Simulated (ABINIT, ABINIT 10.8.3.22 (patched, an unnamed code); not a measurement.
# Quasiparticle gap of BN (P6_3mc) in ABINIT

How does a plane-wave GW calculation on BN (P6_3mc) run from the first input to the gap?

Calculated with ABINIT 10.8.3.22 (patched build); PBEsol and many-body steps on it, plane waves.

The database entry behind the starting cell has ideal inner coordinates that were not refined, so it need not match the best structure at ambient conditions.

### 1. The structure

The structure is hexagonal, space group P6_3mc (No. 186). The conventional cell has a = 2.536 Å, b = 2.536 Å, c = 4.199 Å, α = 90.00°, β = 90.00°, γ = 120.00°. B has 4 N at 1.56 to 1.57 Å nearest. Nearest to N lie 4 B at 1.56 to 1.57 Å. Farther neighbours and most contacts between anions are not listed.

The cell and positions come from the Crystallography Open Database and are kept as given unless a step says otherwise. This is not the form that BN usually takes at ambient conditions.

### 2. Ground state

This step: ABINIT 10.8.3.22 (patched build); DFT, PBEsol, plane waves, norm-conserving pseudopotentials.

The ground-state density comes first.

run.abi reads:

```
acell 3*1.0 Angstrom
rprim 
  2.536000000002 -0.000000000000 0.000000000000
  -1.268000000000 2.196240423999 0.000000000000
  0.000000000000 0.000000000000 4.199000000000
ntypat 2
znucl 5 7
natom 4
typat 1 1 2 2
xred 
  0.666666666667 0.333333333333 0.000000000000
  0.333333333333 0.666666666667 0.500000000000
  0.666666666667 0.333333333333 0.375000000000
  0.333333333333 0.666666666667 0.875000000000
pp_dirpath "pseudos"
pseudos "B.upf, N.upf"
ecut 36
ngkpt 9 9 6
nshiftk 1
shiftk 0 0 0
kptopt 1
chksymbreak 0
nband 14
occopt 1
tolvrs 1e-10
nstep 60
prtwf 0
optforces 0
optstress 0
indata_prefix "in"
outdata_prefix "out"
tmpdata_prefix "tmp"
```

Run with:

```bash
$ abinit run.abi > log
```

Numbers of over 12 decimals in the logs are rounded to 6 here.

The program printed:

```text
.Version 10.8.3.22 of ABINIT. v10.8.2 released Aug 2026.

 Symmetries : space group P6_3 m c (#186); Bravais hP (primitive hexag.)
================================================================================
 Values of the parameters that define the memory need of the present run
     intxc =       0    ionmov =       0      iscf =       7    lmnmax =       4
     lnmax =       4     mgfft =      45  mpssoang =       2    mqgrid =    3001
     natom =       4  nloc_mem =       1    nspden =       1   nspinor =       1
    nsppol =       1      nsym =      12    n1xccc =    2501    ntypat =       2
    occopt =       1   xclevel =       2
-    mband =          14        mffmem =           1         mkmem =          48
       mpw =        1665          nfft =       32805          nkpt =          48
================================================================================
  Rough estimation (10% accuracy) of disk space for files :
================================================================================

--------------------------------------------------------------------------------
------------- Echo of variables that govern the present computation ------------
--------------------------------------------------------------------------------
 -outvars: echo values of preprocessed input variables --------
            acell      1.8897261259E+00  1.8897261259E+00  1.8897261259E+00 Bohr

      chksymbreak           0
             ecut      3.60000000E+01 Hartree
-          fftalg         112

              ixc     -116133
              kpt      0.00000000E+00  0.00000000E+00  0.00000000E+00
                       1.11111111E-01  0.00000000E+00  0.00000000E+00
                       2.22222222E-01  0.00000000E+00  0.00000000E+00
                       3.33333333E-01  0.00000000E+00  0.00000000E+00
                       4.44444444E-01  0.00000000E+00  0.00000000E+00
                       1.11111111E-01  1.11111111E-01  0.00000000E+00
                       2.22222222E-01  1.11111111E-01  0.00000000E+00
                       3.33333333E-01  1.11111111E-01  0.00000000E+00
                       4.44444444E-01  1.11111111E-01  0.00000000E+00
   [... 37 further rows ...]
                       3.33333333E-01  2.22222222E-01  5.00000000E-01
                       3.33333333E-01  3.33333333E-01  5.00000000E-01
         kptrlatt        9    0    0      0    9    0      0    0    6
          kptrlen      4.31311091E+01
P           mkmem          48
            natom           4
            nband          14
            ngfft          27      27      45
             nkpt          48
            nstep          60
             nsym          12
           ntypat           2
              occ      2.000000  2.000000  2.000000  2.000000  2.000000  2.000000
                       2.000000  2.000000  0.000000  0.000000  0.000000  0.000000
                       0.000000  0.000000
        optforces           0
        optstress           0
            prtwf           0
            rprim      2.5360000000E+00 -0.0000000000E+00  0.0000000000E+00
[...]
spgroup         186

           tolvrs      1.00000000E-10

             xred      6.6666666667E-01  3.3333333333E-01 -1.9428902931E-16
[...]
znucl        5.00000    7.00000

================================================================================

 chkinp: Checking input parameters for consistency.

================================================================================
== DATASET  1 ==================================================================
-   mpi_nproc: 1, omp_nthreads: -1 (-1 if OMP is not activated)

--- !DatasetInfo
iteration_state: {dtset: 1, }
dimensions: {natom: 4, nkpt: 48, mband: 14, nsppol: 1, nspinor: 1, nspden: 1, mpw: 1665, }
cutoff_energies: {ecut:  36.0, pawecutdg:  -1.0, }
electrons: {nelect:   1.60000000E+01, charge:   0.00000000E+00, occopt:   1.00000000E+00, tsmear:   1.00000000E-02, }

 Real(R)+Recip(G) space primitive vectors, cartesian coordinates (Bohr,Bohr^-1):
 R(1)=  4.7923455  0.0000000  0.0000000  G(1)=  0.2086661  0.1204734  0.0000000
 R(2)= -2.3961727  4.1502929  0.0000000  G(2)=  0.0000000  0.2409468  0.0000000
 R(3)=  0.0000000  0.0000000  7.9349600  G(3)=  0.0000000  0.0000000  0.1260246
 Unit cell volume ucvol=  1.5782348E+02 bohr^3
 Angles (23,13,12)=  9.00000000E+01  9.00000000E+01  1.20000000E+02 degrees

 getcut: wavevector=  0.0000  0.0000  0.0000  ngfft=  27  27  45
         ecut(hartree)=     36.000   => boxcut(ratio)=   2.01065

--- Pseudopotential description ------------------------------------------------
- B Generated using ONCVPSP code by D. R. Hamann
-  5.00000   3.00000  180301                  znucl, zion, pspdat
12 -116133 1 -1 1534                          pspcod,pspxc,lmax,lloc,mmax
     nproj     2     2
  pspatm : epsatm=    3.20154509
         --- l  ekb(1:nproj) -->
[...]
pspatm: atomic psp has been read  and splines computed

- N Generated using ONCVPSP code by D. R. Hamann
-  7.00000   5.00000  180301                  znucl, zion, pspdat
12 -116133 1 -1 1058                          pspcod,pspxc,lmax,lloc,mmax
     nproj     2     2
  pspatm : epsatm=    5.26508482
         --- l  ekb(1:nproj) -->
[...]
pspatm: atomic psp has been read  and splines computed

   2.70932157E+02                                ecore*ucvol(ha*bohr**3)
--------------------------------------------------------------------------------

_setup2: Arith. and geom. avg. npw (full set) are    1627.907    1627.882

================================================================================

--- !BeginCycle
iteration_state: {dtset: 1, }
solver: {iscf: 7, nstep: 60, nline: 4, wfoptalg: 0, }
tolerances: {tolvrs: 1.00E-10, }

     iter   Etot(hartree)      deltaE(h)  residm     vres2
 ETOT  1  -26.654350494528    -2.665E+01 8.791E-02 1.809E+02
 ETOT  2  -26.689069441428    -3.472E-02 2.953E-02 1.187E+02
 ETOT  3  -26.741001070366    -5.193E-02 7.529E-03 6.757E-01
 ETOT  4  -26.741292587587    -2.915E-04 4.991E-03 5.689E-03
 ETOT  5  -26.741293995129    -1.408E-06 3.127E-03 4.254E-05
 ETOT  6  -26.741294004175    -9.046E-09 1.660E-03 7.629E-07
 ETOT  7  -26.741294004378    -2.031E-10 1.794E-03 2.018E-08
 ETOT  8  -26.741294004385    -6.366E-12 9.654E-04 1.023E-10
 ETOT  9  -26.741294004385     1.386E-13 9.999E-04 2.472E-12

 At SCF step    9       vres2   =  2.47E-12 < tolvrs=  1.00E-10 =>converged.

--- !ResultsGS
iteration_state: {dtset: 1, }
comment   : Summary of ground state results
lattice_vectors:
- [  4.7923455,  -0.0000000,   0.0000000, ]
- [ -2.3961727,   4.1502929,   0.0000000, ]
- [  0.0000000,   0.0000000,   7.9349600, ]
lattice_lengths: [   4.79235,    4.79235,    7.93496, ]
lattice_angles: [ 90.000,  90.000, 120.000, ] # degrees, (23, 13, 12)
lattice_volume:   1.5782348E+02
convergence: {deltae:  1.386E-13, res2:  2.472E-12, residm:  9.999E-04, diffor:  0.000E+00, }
etotal    :  -2.67412940E+01
entropy   :   0.00000000E+00
fermie    :   3.13182380E-01
cartesian_stress_tensor: null
pressure_GPa: null
xred      :
- [  6.6667E-01,   3.3333E-01,  -1.9429E-16,  B]
- [  3.3333E-01,   6.6667E-01,   5.0000E-01,  B]
- [  6.6667E-01,   3.3333E-01,   3.7500E-01,  N]
- [  3.3333E-01,   6.6667E-01,   8.7500E-01,  N]
cartesian_forces: null
force_length_stats: {min: null, max: null, mean: null, }

 Integrated electronic density in atomic spheres:
 ------------------------------------------------
 Atom  Sphere_radius  Integrated_density
[...]
4        2.00000          5.74574344
================================================================================

 ----iterations are completed or convergence reached----

 Mean square residual over all n,k,spin=   57.950E-07; max=  99.993E-05
 reduced coordinates (array xred) for    4 atoms
       0.666666666667      0.333333333333     -0.000000000000
       0.333333333333      0.666666666667      0.500000000000
       0.666666666667      0.333333333333      0.375000000000
       0.333333333333      0.666666666667      0.875000000000
 rms dE/dt=  0.0000E+00; max dE/dt=  0.0000E+00; dE/dt below (all hartree)
    1       0.000000000000      0.000000000000      0.000000000000
    2       0.000000000000      0.000000000000      0.000000000000
    3       0.000000000000      0.000000000000      0.000000000000
    4       0.000000000000      0.000000000000      0.000000000000

 cartesian coordinates (angstrom) at end:
    1      1.268000     0.732080    -0.000000
    2      6.7e-13     1.464160     2.099500
    3      1.268000     0.732080     1.574625
    4      6.7e-13     1.464160     3.674125
 length scales=  1.889726125908  1.889726125908  1.889726125908 bohr
              =  1.000000000000  1.000000000000  1.000000000000 angstroms
 prteigrs : about to open file out_EIG
 Fermi (or HOMO) energy (hartree) =   0.31318   Average Vxc (hartree)=  -0.48363
 Eigenvalues (hartree) for nkpt=  48  k points:
 kpt#   1, nband= 14, wtk=  0.00206, kpt=  0.0000  0.0000  0.0000 (reduced coord)
  -0.44125   -0.28497   -0.09466    0.23440    0.23440    0.30390    0.31318    0.31318
   0.62356    0.62356    0.62966    0.66947    0.71368    0.75417
 prteigrs : prtvol=0 or 1, do not print more k-points.

--- !EnergyTerms
iteration_state     : {dtset: 1, }
comment             : Components of total free energy in Hartree
kinetic             :  1.88154370718603E+01
hartree             :  3.54694844645595E+00
xc                  : -8.68454557756272E+00
Ewald energy        : -2.63954347709457E+01
psp_core            :  1.71667842266042E+00
local_psp           : -1.35821952004040E+01
non_local_psp       : -2.15818239644881E+00
total_energy        : -2.67412940043846E+01
total_energy_eV     : -7.27667679870644E+02
band_energy         :  2.52404373944825E-01

== END DATASET(S) ==============================================================
================================================================================

 -outvars: echo values of variables after computation  --------
           etotal     -2.6741294004E+01
            nband          14
             nkpt          48
          spgroup         186
 [... the other variables as echoed above ...]

 Calculation completed.
```

Run time: 20 s. Hardware: 1 MPI rank of Arm Neoverse V2, shared host; peak memory 0.08 GiB.

Numbers from this step:

- total energy: -727.6677 eV
- gap: 5.041 eV
- k of the valence top: 0, 0, 0
- k of the conduction bottom: 0.3333, 0.3333, 0
- least direct gap: 8.317 eV

The gap is indirect, with the least direct gap 3.28 eV higher.

(Continued in part 2 of 3.)

[Paths, hosts, dates, memory and timing lines, banners, echoed tables and standing remarks are left out of the program output.]

[Logs are printed without paths, hosts, clocks, repeated set-up lines and the standing remarks that a program may print on its own settings, such as how far it seeks lower states.]

[Runs of the session that timed out or met a known fault of the program may be left out.]

[Hosts, paths, dates, database ids (printed as entryN), source tags and the programs' standing remarks are cut or masked in the printed files.]

[G0W0 gaps are taken among the corrected bands and points alone; a level outside them can change the order at an edge.]

[Where the unnamed code stands beside ABINIT at settings called matched, ABINIT's density can come from a denser mesh and the files from another edition; pairs whose starting gaps differed by over 0.03 eV were left out, so agreement reads better than it is.]
